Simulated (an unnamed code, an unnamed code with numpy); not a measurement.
# SrO under uniaxial strain along [110], part 2 of 2

How do the gap, the valleys and the masses of SrO change under stress along [110]? The cell was relaxed beforehand at this level; its volume lies 1.6 % over that of the starting entry.

unnamed code; DFT r2SCAN, scalar-relativistic, plane waves, PAW; PAW set soft_1.

So far, gap on the ground-state mesh (eV): step 2 (tight relaxation) 3.80; step 6 (band edges, strain -0.5 %) 3.78; step 8 (band edges, strain +0.5 %) 3.79; step 10 (band edges, strain -1 %) 3.77; step 12 (band edges, strain +1 %) 3.77.

The database entry behind the starting cell differs from later determinations by our own check (about 0.5 % short), so it need not match the best structure at ambient conditions.

## Step 14: Band edges, strain -1.5 %

File input.yaml:

```yaml
crystal:
  lattice:
    - [-0.0254244955, 2.5667908537, 2.5869222111]
    - [2.5667908537, -0.0254244955, 2.5869222111]
    - [2.5413663582, 2.5413663582, 0.0]
  atoms:
    - { symbol: Sr, position: [0.5, 0.5, 0.5] }
    - { symbol: O, position: [0.0, 0.0, 0.0] }
kpoints:
  mp_grid: { grid: [6, 6, 6] }
hamiltonian:
  xc: r2scan
  pseudopotentials: { kind: paw, paw: { folder: soft_1 } }
scf:
  occupations: { method: gaussian, width: 0.01 }
  n_extra_bands: 8
output:
  eigenvalues: true
  eigenstates:
    kpoints:
      - [0.0, 0.5, 0.5]
      - [-3.2371e-05, 0.50326814, 0.503235768]
      - [0.00326814, 0.499967629, 0.503235768]
      - [0.003293772, 0.503293772, 0.5]
      - [0.002288034, 0.502288034, 0.504576067]
      - [-0.002333814, 0.502333814, 0.5]
      - [0.002306158, 0.504639972, 0.502288034]
      - [-0.002351938, 0.499981875, 0.502288034]
      [... 257 more points cut here ...]
basis:
  ecutwfc: 600.0
checkpoint:
  read: start.run
  write: ck
  compress: false
  write_wavefunctions: false
  write_every: 100000
```

The run is started by

```sh
$ dft run input.yaml --threads 4 --pin off --max-ram 9216MiB --backend cpu --events-out ev --progress --plain --runs-dir out
```

It took 5.1 s on 4 threads of AMD EPYC 7R43, shared host; peak memory 0.56 GiB; 19 s of CPU time.

Principal masses from central differences at 0.008 and 0.03 1/Å; none where several bands meet, where no mass tensor could be fitted or where the gap at the point is too small for a parabola. Band extrema:

```csv
band,point,k1,k2,k3,valleys in the zone,degeneracy,E - E_VBM (eV),direct gap there (eV),m1 (m_e),m2 (m_e),m3 (m_e),DOS mass of one valley (m_e),conductivity mass (m_e),non-parabolicity (1/eV)
conduction,X,0,0.5,0.5,2,1,3.753,3.849,0.397,0.403,1.19,0.574,0.513,-
conduction,X,0.5,0.5,0,1,1,3.783,3.856,0.389,0.409,1.2,0.575,0.513,-
valence,Γ,0,0,0,1,1,0,4.609,0.487,1.04,4.52,1.32,0.926,-
valence,X,0,0.5,0.5,2,1,-0.0956,3.849,0.512,1.76,8.01,1.93,1.13,-
valence,X,0.5,0.5,0,1,1,-0.0723,3.856,0.592,1.19,9.14,1.86,1.14,-
```

The gap is 3.753 eV, -46 meV against the first member of the series.

## Step 15: Cell, strain +1.5 %

The cell differs from the one that the last finished run ended in (a 3.644 → 3.653 Å, b 3.644 → 3.653 Å, c 3.594 → 3.703 Å, α 60.5 → 59.5°, β 60.5 → 59.5°, γ 60.4 → 59.6°).

input.yaml, the sections that differ from step 14:

```yaml
crystal:
  lattice:
    - [0.0248930202, 2.593875359, 2.5724869953]
    - [2.593875359, 0.0248930202, 2.5724869953]
    - [2.6187683793, 2.6187683793, 0.0]
  atoms:
    - { symbol: Sr, position: [0.5, 0.5, 0.5] }
    - { symbol: O, position: [0.0, 0.0, 0.0] }
scf:
  occupations: { method: gaussian, width: 0.02 }
output:
  forces: true
  stress: true
  eigenvalues: true
# kpoints, hamiltonian, basis: as in step 14
# checkpoint: removed
```

It took 1.7 s on 4 threads; peak memory 0.56 GiB; 5.7 s of CPU time.

With a free strain of -0.43 % and -0.29 %, built into this cell, the stress on the free axes is gone.

## Step 16: Band edges, strain +1.5 %

File input.yaml:

```yaml
crystal:
  lattice:
    - [0.0248930202, 2.593875359, 2.5724869953]
    - [2.593875359, 0.0248930202, 2.5724869953]
    - [2.6187683793, 2.6187683793, 1.0e-10]
  atoms:
    - { symbol: Sr, position: [0.5, 0.5, 0.5] }
    - { symbol: O, position: [0.0, 0.0, 0.0] }
kpoints:
  mp_grid: { grid: [6, 6, 6] }
hamiltonian:
  xc: r2scan
  pseudopotentials: { kind: paw, paw: { folder: soft_1 } }
scf:
  occupations: { method: gaussian, width: 0.01 }
  n_extra_bands: 8
output:
  eigenvalues: true
  eigenstates:
    kpoints:
      - [0.0, 0.5, 0.5]
      - [3.1695e-05, 0.503302625, 0.503334319]
      - [0.003302625, 0.500031695, 0.503334319]
      - [0.003275392, 0.503275392, 0.5]
      - [0.00235772, 0.50235772, 0.50471544]
      - [-0.002312897, 0.502312897, 0.5]
      - [0.002338464, 0.50465136, 0.50235772]
      - [-0.00229364, 0.500019256, 0.50235772]
      [... 257 more points cut here ...]
basis:
  ecutwfc: 600.0
checkpoint:
  read: start.run
  write: ck
  compress: false
  write_wavefunctions: false
  write_every: 100000
```

The job ended after 6.1 s (4 threads; peak memory 0.56 GiB; 23 s of CPU time).

Principal masses from central differences at 0.008 and 0.03 1/Å; none where several bands meet, where no mass tensor could be fitted or where the gap at the point is too small for a parabola; none for the valence maximum, since another band lies close below it and the curvature changes within a few kT or between the two step lengths. Band extrema:

| band | point | k1 | k2 | k3 | valleys in the zone | degeneracy | E - E_VBM (eV) | direct gap there (eV) | m1 (m_e) | m2 (m_e) | m3 (m_e) | DOS mass of one valley (m_e) | conductivity mass (m_e) | non-parabolicity (1/eV) |
| --- | --- | --- | --- | --- | --- | --- | --- | --- | --- | --- | --- | --- | --- | --- |
| conduction | X | 0 | 0.5 | 0.5 | 2 | 1 | 3.793 | 3.875 | 0.402 | 0.407 | 1.2 | 0.581 | 0.52 | - |
| conduction | X | 0.5 | 0.5 | 0 | 1 | 1 | 3.76 | 3.851 | 0.393 | 0.411 | 1.18 | 0.576 | 0.515 | - |
| valence | Γ | 0 | 0 | 0 | 1 | 1 | 0 | 4.507 | - | - | - | - | - | - |
| valence | X | 0 | 0.5 | 0.5 | 2 | 1 | -0.0818 | 3.875 | 0.512 | 1.76 | 9.77 | 2.06 | 1.14 | - |
| valence | X | 0.5 | 0.5 | 0 | 1 | 1 | -0.0904 | 3.851 | 0.608 | 1.26 | 8.8 | 1.89 | 1.17 | - |

The gap is 3.760 eV, -38 meV against the first member of the series.

## Step 17: Cell, strain -2 %

The cell differs from the one that the last finished run ended in (a 3.653 → 3.643 Å, b 3.653 → 3.643 Å, c 3.703 → 3.576 Å, α 59.5 → 60.6°, β 59.5 → 60.6°, γ 59.6 → 60.5°).

input.yaml, the sections that differ from step 16:

```yaml
crystal:
  lattice:
    - [-0.0340230302, 2.5624890516, 2.5890786903]
    - [2.5624890516, -0.0340230302, 2.5890786903]
    - [2.5284660214, 2.5284660214, 0.0]
  atoms:
    - { symbol: Sr, position: [0.5, 0.5, 0.5] }
    - { symbol: O, position: [0.0, 0.0, 0.0] }
scf:
  occupations: { method: gaussian, width: 0.02 }
output:
  forces: true
  stress: true
  eigenvalues: true
# kpoints, hamiltonian, basis: as in step 16
# checkpoint: removed
```

The job ended after 1.9 s (4 threads; peak memory 0.53 GiB; 6.4 s of CPU time).

With a free strain of +0.64 % and +0.35 %, built into this cell, the stress on the free axes is gone.

## Step 18: Band edges, strain -2 %

input.yaml, the sections that differ from step 17:

```yaml
scf:
  occupations: { method: gaussian, width: 0.01 }
  n_extra_bands: 8
output:
  eigenvalues: true
  eigenstates:
    kpoints:
      - [0.0, 0.5, 0.5]
      - [-4.3319e-05, 0.503262662, 0.503219343]
      - [0.003262662, 0.499956681, 0.503219343]
      - [0.003296517, 0.503296517, 0.5]
      - [0.002276419, 0.502276419, 0.504552838]
      - [-0.002337682, 0.502337682, 0.5]
      - [0.002300358, 0.50463804, 0.502276419]
      - [-0.002361621, 0.499976061, 0.502276419]
      [... 257 more points cut here ...]
checkpoint:
  read: start.run
  write: ck
  compress: false
  write_wavefunctions: false
  write_every: 100000
# crystal, kpoints, hamiltonian, basis: as in step 17
```

Wall time 5 s (4 threads); peak memory 0.57 GiB.

Principal masses from central differences at 0.008 and 0.03 1/Å; none where several bands meet, where no mass tensor could be fitted or where the gap at the point is too small for a parabola. Band extrema:

```
      band  point   k1   k2   k3  valleys in the zone  degeneracy  E - E_VBM (eV)  direct gap there (eV)  m1 (m_e)  m2 (m_e)  m3 (m_e)  DOS mass of one valley (m_e)  conductivity mass (m_e)  non-parabolicity (1/eV)
conduction      X    0  0.5  0.5                    2           1           3.736                  3.837     0.396     0.403      1.19                         0.574                    0.512                        -
conduction      X  0.5  0.5    0                    1           1           3.776                  3.846     0.385     0.412       1.2                         0.575                    0.512                        -
   valence      Γ    0    0    0                    1           1               0                  4.613     0.483      1.03      4.67                          1.32                     0.92                        -
   valence      X    0  0.5  0.5                    2           1         -0.1011                  3.837     0.507      1.78      7.62                           1.9                     1.13                        -
   valence      X  0.5  0.5    0                    1           1         -0.0696                  3.846     0.586      1.18       9.3                          1.86                     1.13                        -
```

The gap is 3.736 eV, -62 meV against the first member of the series.

## Step 19: Cell, strain +2 %

The cell differs from the one that the last finished run ended in (a 3.643 → 3.655 Å, b 3.643 → 3.655 Å, c 3.576 → 3.722 Å, α 60.6 → 59.4°, β 60.6 → 59.4°, γ 60.5 → 59.5°).

input.yaml, the sections that differ from step 18:

```yaml
crystal:
  lattice:
    - [0.0330859392, 2.5985827769, 2.5698057977]
    - [2.5985827769, 0.0330859392, 2.5698057977]
    - [2.6316687161, 2.6316687161, 0.0]
  atoms:
    - { symbol: Sr, position: [0.5, 0.5, 0.5] }
    - { symbol: O, position: [0.0, 0.0, 0.0] }
scf:
  occupations: { method: gaussian, width: 0.02 }
output:
  forces: true
  stress: true
  eigenvalues: true
# kpoints, hamiltonian, basis: as in step 18
# checkpoint: removed
```

The job ended after 2 s (4 threads; peak memory 0.55 GiB).

With a free strain of -0.56 % and -0.40 %, built into this cell, the stress on the free axes is gone.

## Step 20: Band edges, strain +2 %

input.yaml, the sections that differ from step 19:

```yaml
scf:
  occupations: { method: gaussian, width: 0.01 }
  n_extra_bands: 8
output:
  eigenvalues: true
  eigenstates:
    kpoints:
      - [0.0, 0.5, 0.5]
      - [4.2126e-05, 0.503308618, 0.503350745]
      - [0.003308618, 0.500042126, 0.503350745]
      - [0.003271978, 0.503271978, 0.5]
      - [0.002369334, 0.502369334, 0.504738669]
      - [-0.002309759, 0.502309759, 0.5]
      - [0.002343426, 0.504653185, 0.502369334]
      - [-0.00228385, 0.500025908, 0.502369334]
      [... 257 more points cut here ...]
checkpoint:
  read: start.run
  write: ck
  compress: false
  write_wavefunctions: false
  write_every: 100000
# crystal, kpoints, hamiltonian, basis: as in step 19
```

Run time: 5.8 s. Hardware: 4 threads; peak memory 0.57 GiB; 21 s of CPU time.

Principal masses from central differences at 0.008 and 0.03 1/Å; none where several bands meet, where no mass tensor could be fitted or where the gap at the point is too small for a parabola; none for the valence maximum, since another band lies close below it and the curvature changes within a few kT or between the two step lengths. Band extrema:

```
      band  point   k1   k2   k3  valleys in the zone  degeneracy  E - E_VBM (eV)  direct gap there (eV)  m1 (m_e)  m2 (m_e)  m3 (m_e)  DOS mass of one valley (m_e)  conductivity mass (m_e)  non-parabolicity (1/eV)
conduction      X    0  0.5  0.5                    2           1           3.791                  3.873     0.401     0.408      1.19                          0.58                    0.519                        -
conduction      X  0.5  0.5    0                    1           1           3.747                   3.84     0.393      0.42      1.19                         0.581                     0.52                        -
   valence      Γ    0    0    0                    1           1               0                  4.479         -         -         -                             -                        -                        -
   valence      X    0  0.5  0.5                    2           1         -0.0817                  3.873     0.509      1.77        10                          2.08                     1.14                        -
   valence      X  0.5  0.5    0                    1           1         -0.0931                   3.84     0.601      1.27       8.8                          1.89                     1.17                        -
```

The gap is 3.747 eV, -52 meV against the first member of the series.

## Step 21: The series

This step: DFT r2SCAN, scalar-relativistic, plane waves, PAW; PAW set soft_1 (unnamed code with numpy post-processing).

Strain along 110 imposed, the two axes across it free; first free axis [1-10], second 001. Series, by row:

```
imposed strain  strain of the first free axis  strain of the second free axis  pressure (GPa)  volume (Å³/atom)  gap (eV)  VBM              CBM  electron conductivity mass (m_e)  hole conductivity mass (m_e)  next valence level below the top (eV)  next conduction valley above the bottom (eV)
         -0.02                        0.00637                         0.00349            0.99                17     3.736    Γ    X (0,0.5,0.5)                             0.512                          0.92                                 0.0573                                        0.0399
        -0.015                        0.00471                         0.00266            0.74             17.04     3.753    Γ    X (0,0.5,0.5)                             0.513                         0.926                                 0.0428                                        0.0303
         -0.01                        0.00302                         0.00187            0.49             17.09     3.769    Γ    X (0,0.5,0.5)                             0.513                             -                                 0.0282                                        0.0209
        -0.005                        0.00151                         9.40e-4            0.24             17.13     3.784    Γ    X (0,0.5,0.5)                             0.517                             -                                 0.0141                                        0.0105
             0                              0                               0               0             17.18     3.799    Γ  X (0,-0.5,-0.5)                             0.515                          1.43                                      -                                        0.7884
         0.005                       -0.00151                        -9.40e-4           -0.24             17.22     3.787    Γ    X (0.5,0.5,0)                             0.519                          1.53                                 0.0017                                        0.0105
          0.01                       -0.00302                        -0.00187           -0.47             17.26     3.774    Γ    X (0.5,0.5,0)                             0.516                             -                                 0.0031                                        0.0212
         0.015                        -0.0043                        -0.00294            -0.7             17.31      3.76    Γ    X (0.5,0.5,0)                             0.515                             -                                 0.0051                                        0.0329
          0.02                       -0.00565                        -0.00398           -0.92             17.35     3.747    Γ    X (0.5,0.5,0)                              0.52                             -                                 0.0065                                        0.0445
```

## Step 22: What came out

```
strain -2 %   : gap 3.736 eV, electron conductivity mass 0.512 mₑ
strain -1.5 % : gap 3.753 eV, electron conductivity mass 0.513 mₑ
strain -1 %   : gap 3.769 eV, electron conductivity mass 0.513 mₑ
strain -0.5 % : gap 3.784 eV, electron conductivity mass 0.517 mₑ
strain +0 %   : gap 3.799 eV, electron conductivity mass 0.515 mₑ
strain +0.5 % : gap 3.787 eV, electron conductivity mass 0.519 mₑ
strain +1 %   : gap 3.774 eV, electron conductivity mass 0.516 mₑ
strain +1.5 % : gap 3.760 eV, electron conductivity mass 0.515 mₑ
strain +2 %   : gap 3.747 eV, electron conductivity mass 0.52 mₑ
```

What this shows: Under compression the gap changes by -31 meV for each per cent of compression (line through 5 points, worst residual 1 meV). Under tension the gap changes by -26 meV for each per cent of tension (line through 5 points, worst residual 1 meV). At small strain [1-10] responds with -0.30 times the imposed strain, and [001] with -0.19 times. The strain splits the valence top: the next level lies 28 meV below it at -1 % and 3 meV below it at +1 %. Without spin–orbit coupling, spacings that are not well above its splitting, and the hole masses, are not those of the real crystal. The structure type is kept, and no dislocations or phase changes relieve the strain. Valleys keep the names that they have in the unstrained crystal. The electron mass in the table averages three directions; which valleys are lowest decides the masses in and across the plane. Masses in the series are curvatures where the edge is a single band and thermal averages where it is degenerate or crowded, so they are not all alike in kind. Semilocal functionals usually give gaps that are too small, and light masses that are too light along with them. Spin–orbit coupling is left out, which can shift and split bands of the heavier elements. Principal masses come from a fit over all directions and scatter against single directions by up to about 15 % where the bands are not parabolic. The PAW files were made for PBE, whichever functional acts on the valence electrons.

[Launcher and loader lines and one remark on files are left out of these logs.]

[Logs are printed without paths, hosts, clocks, repeated set-up lines and the standing remarks that a program may print on its own settings, such as how far it seeks lower states.]

[Hosts, paths, dates, database ids (printed as entryN), source tags and the programs' standing remarks are cut or masked in the printed files.]
